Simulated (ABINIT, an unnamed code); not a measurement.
# CaO (Lime): Bethe-Salpeter spectra with ABINIT, part 2 of 2

Aim: follow the lowest exciton of CaO (Lime) as the mesh is refined.

ABINIT 10.8.3 and the unnamed code; PBE and many-body steps on it, plane waves. Known limits of the many-body steps: not at the basis limit; bindings not settled in the k mesh.

So far. Step 6 (Dielectric constant by perturbation theory): The field response gives a mean ε∞ of 3.79, which the model screening below takes as its input. Step 8 (Empty states on the mesh, 8×8×8 mesh, 22 bands): On this mesh the gap is 3.692 eV.

## 9. Denser, shifted k mesh (8×8×8) (continued)

The ε₂ has structure finer than the step of the table below, so its rows give means over 0.5 eV, whole bins alone (the curve runs from 0 to 11.9 eV). Peaks (eV: height): BSE 5.80: 4.28, 6.50: 5.12, 6.90: 5.12, 7.90: 4.22, 9.00: 3.77, 10.60: 3.23; no electron-hole interaction 8.90: 3.58, 10.30: 4.25, 11.70: 5.14; Kohn-Sham, no shift 6.70: 3.59, 8.10: 4.26, 9.50: 5.16.

Mean over the three Cartesian directions of q; broadening 0.15 eV; transition window only. Limits: finite bands, cutoff and mesh; exciton not shown settled in the k mesh. The ε₂ by photon energy; means over each step:

```
photon energy (eV)      BSE  no electron-hole interaction  Kohn-Sham, no shift
               0.5  0.00492                       0.00262              0.00643
               1.0   0.0102                       0.00535               0.0135
               1.5   0.0161                       0.00832               0.0219
               2.0   0.0233                        0.0117               0.0329
               2.5   0.0326                        0.0156               0.0491
               3.0   0.0454                        0.0206               0.0773
               3.5   0.0646                        0.0269                0.148
               4.0   0.0969                        0.0356                0.553
               4.5    0.162                        0.0486                 1.36
               5.0    0.355                        0.0705                 2.16
               5.5     1.97                         0.118                 2.64
               6.0     3.81                         0.342                 2.92
               6.5     4.40                          1.10                 3.33
               7.0     4.65                          1.90                 3.27
               7.5     3.79                          2.46                 3.38
               8.0     4.05                          2.91                 4.18
               8.5     3.31                          3.10                 4.10
               9.0     3.49                          3.45                 3.92
               9.5     2.83                          3.12                 4.86
              10.0     2.58                          4.03                 3.17
              10.5     3.03                          4.21                 1.43
              11.0     1.88                          3.79                0.488
              11.5     1.05                          4.74                0.177
```

## 10. Empty states on the mesh, 12×12×12 mesh, 22 bands

This step: DFT, PBE, plane waves, norm-conserving pseudopotentials.

The input, run.abi:

```
acell 3*1.0 Angstrom
rprim 
  -0.000000000000 2.406500000000 2.406500000000
  2.406500000000 -0.000000000000 2.406500000000
  2.406500000000 2.406500000000 -0.000000000000
ntypat 2
znucl 20 8
natom 2
typat 1 2
xred 
  0.000000000000 0.000000000000 0.000000000000
  0.500000000000 0.500000000000 0.500000000000
pp_dirpath "pseudos"
pseudos "Ca.upf, O.upf"
ecut 36
ngkpt 12 12 12
nshiftk 1
shiftk 0.11 0.21 0.31
kptopt 3
chksymbreak 0
iscf -2
irdden 1
istwfk *1
nband 22
nbdbuf 4
tolwfr 1e-09
nstep 60
prtvol 0
indata_prefix "in"
outdata_prefix "out"
tmpdata_prefix "tmp"
```

On the command line:

```console
$ OMP_NUM_THREADS=1 mpirun -n 8 abinit run.abi > log
```

This step gave:

| Quantity | Value |
| --- | --- |
| gap | 3.676 eV |
| k of the valence top | 0.0092, 0.0175, 0.0258 |
| k of the conduction bottom | 0.0092, -0.4825, -0.4742 |
| least direct gap | 4.049 eV |
| k points computed | 1728 |
| lowest point of the top converged band, above the valence top | 18.32 eV |

On this mesh the gap is 3.676 eV.

## 11. Denser, shifted k mesh (12×12×12)

This step: Bethe-Salpeter equation on PBE with a scissors shift, plane waves, norm-conserving pseudopotentials.

run.abi: that of step 10 with these lines changed.

```diff
@@ -20,10 +20,23 @@
 chksymbreak 0
-iscf -2
+istwfk *1
+occopt 1
+irdwfk 1
+optdriver 99
+bs_calctype 1
+mbpt_sciss 2.173 eV
+bs_loband 7
+nband 10
+bs_exchange_term 1
+bs_coulomb_term 21
+bs_coupling 0
+bs_algorithm 2
+bs_freq_mesh 0 12 0.1 eV
+zcut 0.15 eV
+ecuteps 3
+ecutwfn 18
+inclvkb 2
+mdf_epsinf 3.79
 irdden 1
-istwfk *1
-nband 22
-nbdbuf 4
-tolwfr 1e-09
-nstep 60
-prtvol 0
+bs_haydock_niter 300
+bs_haydock_tol -0.02 0
 indata_prefix "in"
```

This step gave:

```
direct gap of the transition levels : 6.221 eV
transitions in the window           : 6912
Coulomb term of one mesh cell       : 0.2965 eV
```

## 12. Two recursion steps

run.abi: that of step 11 with these lines changed.

```diff
@@ -15,6 +15,6 @@
 ecut 36
-ngkpt 12 12 12
+ngkpt 6 6 6
 nshiftk 1
-shiftk 0.11 0.21 0.31
-kptopt 3
+shiftk 0 0 0
+kptopt 1
 chksymbreak 0
@@ -29,14 +29,12 @@
 bs_exchange_term 1
-bs_coulomb_term 21
+bs_coulomb_term 11
 bs_coupling 0
 bs_algorithm 2
-bs_freq_mesh 0 12 0.1 eV
+bs_freq_mesh 0 9 0.05 eV
 zcut 0.15 eV
-ecuteps 3
+ecuteps 4
 ecutwfn 18
 inclvkb 2
-mdf_epsinf 3.79
-irdden 1
-bs_haydock_niter 300
-bs_haydock_tol -0.02 0
+irdscr 1
+bs_haydock_niter 2
 indata_prefix "in"
```

The run ended normally, though the input holds a fault or crude settings.

The fault put into this input: two recursion steps.

## 13. The runs together

```
                                   run      mesh  transitions  broadening (eV)  direct gap (eV)  lowest state (eV)  binding (eV)  mesh cell's term (eV)  tallest peak (eV)  height
RPA with local fields (no direct term)     6×6×6         1944             0.15            6.209                  -             -                      -               9.50    4.55
                       model screening     6×6×6         1944             0.15            6.209                  -             -                  0.593               7.30    7.11
        denser, shifted k mesh (8×8×8)     8×8×8         6144             0.15            6.236                  -             -                  0.445               6.50    5.12
     denser, shifted k mesh (12×12×12)  12×12×12         6912             0.15            6.221                  -             -                  0.297               5.80    4.28
```

## 14. Summary of results

- RPA with local fields (no direct term): tallest peak 9.5 eV
- model screening: tallest peak 7.3 eV
- denser, shifted k mesh (8×8×8): tallest peak 6.5 eV
- denser, shifted k mesh (12×12×12): tallest peak 5.8 eV

What this shows: Model screening, against «RPA with local fields (no direct term)»: the tallest peak goes from 9.50 eV to 7.30 eV (keys changed: bs_coulomb_term, irdscr, mdf_epsinf and irdden). Denser, shifted k mesh (8×8×8), against «model screening (6×6×6)»: the tallest peak goes from 7.30 eV to 6.50 eV (keys changed: ngkpt, shiftk, kptopt, nband, ecuteps and the band window). Denser, shifted k mesh (12×12×12), against «denser, shifted k mesh (8×8×8)»: the tallest peak goes from 6.50 eV to 5.80 eV (keys changed: ngkpt, bs_loband, nband and the band window). A rigid shift treats all transitions alike. In the G0W0 table the openings from the upper filled bands to the empty bands at the same k run from +1.53 to +3.13 eV (median +2.82), where the shift is +2.17 eV, so peaks stand off by such differences. Lines within a few meV of each other can be one level split by numerical noise, or distinct levels. Screening is static and electronic alone, and only transitions inside the band window count.

[Paths, hosts, dates, memory and timing lines, banners, echoed tables and standing remarks are left out of the program output.]

[Logs are printed without paths, hosts, clocks, repeated set-up lines and the standing remarks that a program may print on its own settings, such as how far it seeks lower states.]

[Runs of the session that timed out or met a known fault of the program may be left out.]

[Hosts, paths, dates, database ids (printed as entryN), source tags and the programs' standing remarks are cut or masked in the printed files.]

[G0W0 gaps are taken among the corrected bands and points alone; a level outside them can change the order at an edge.]

[Where the unnamed code stands beside ABINIT at settings called matched, ABINIT's density can come from a denser mesh and the files from another edition; pairs whose starting gaps differed by over 0.03 eV were left out, so agreement reads better than it is.]
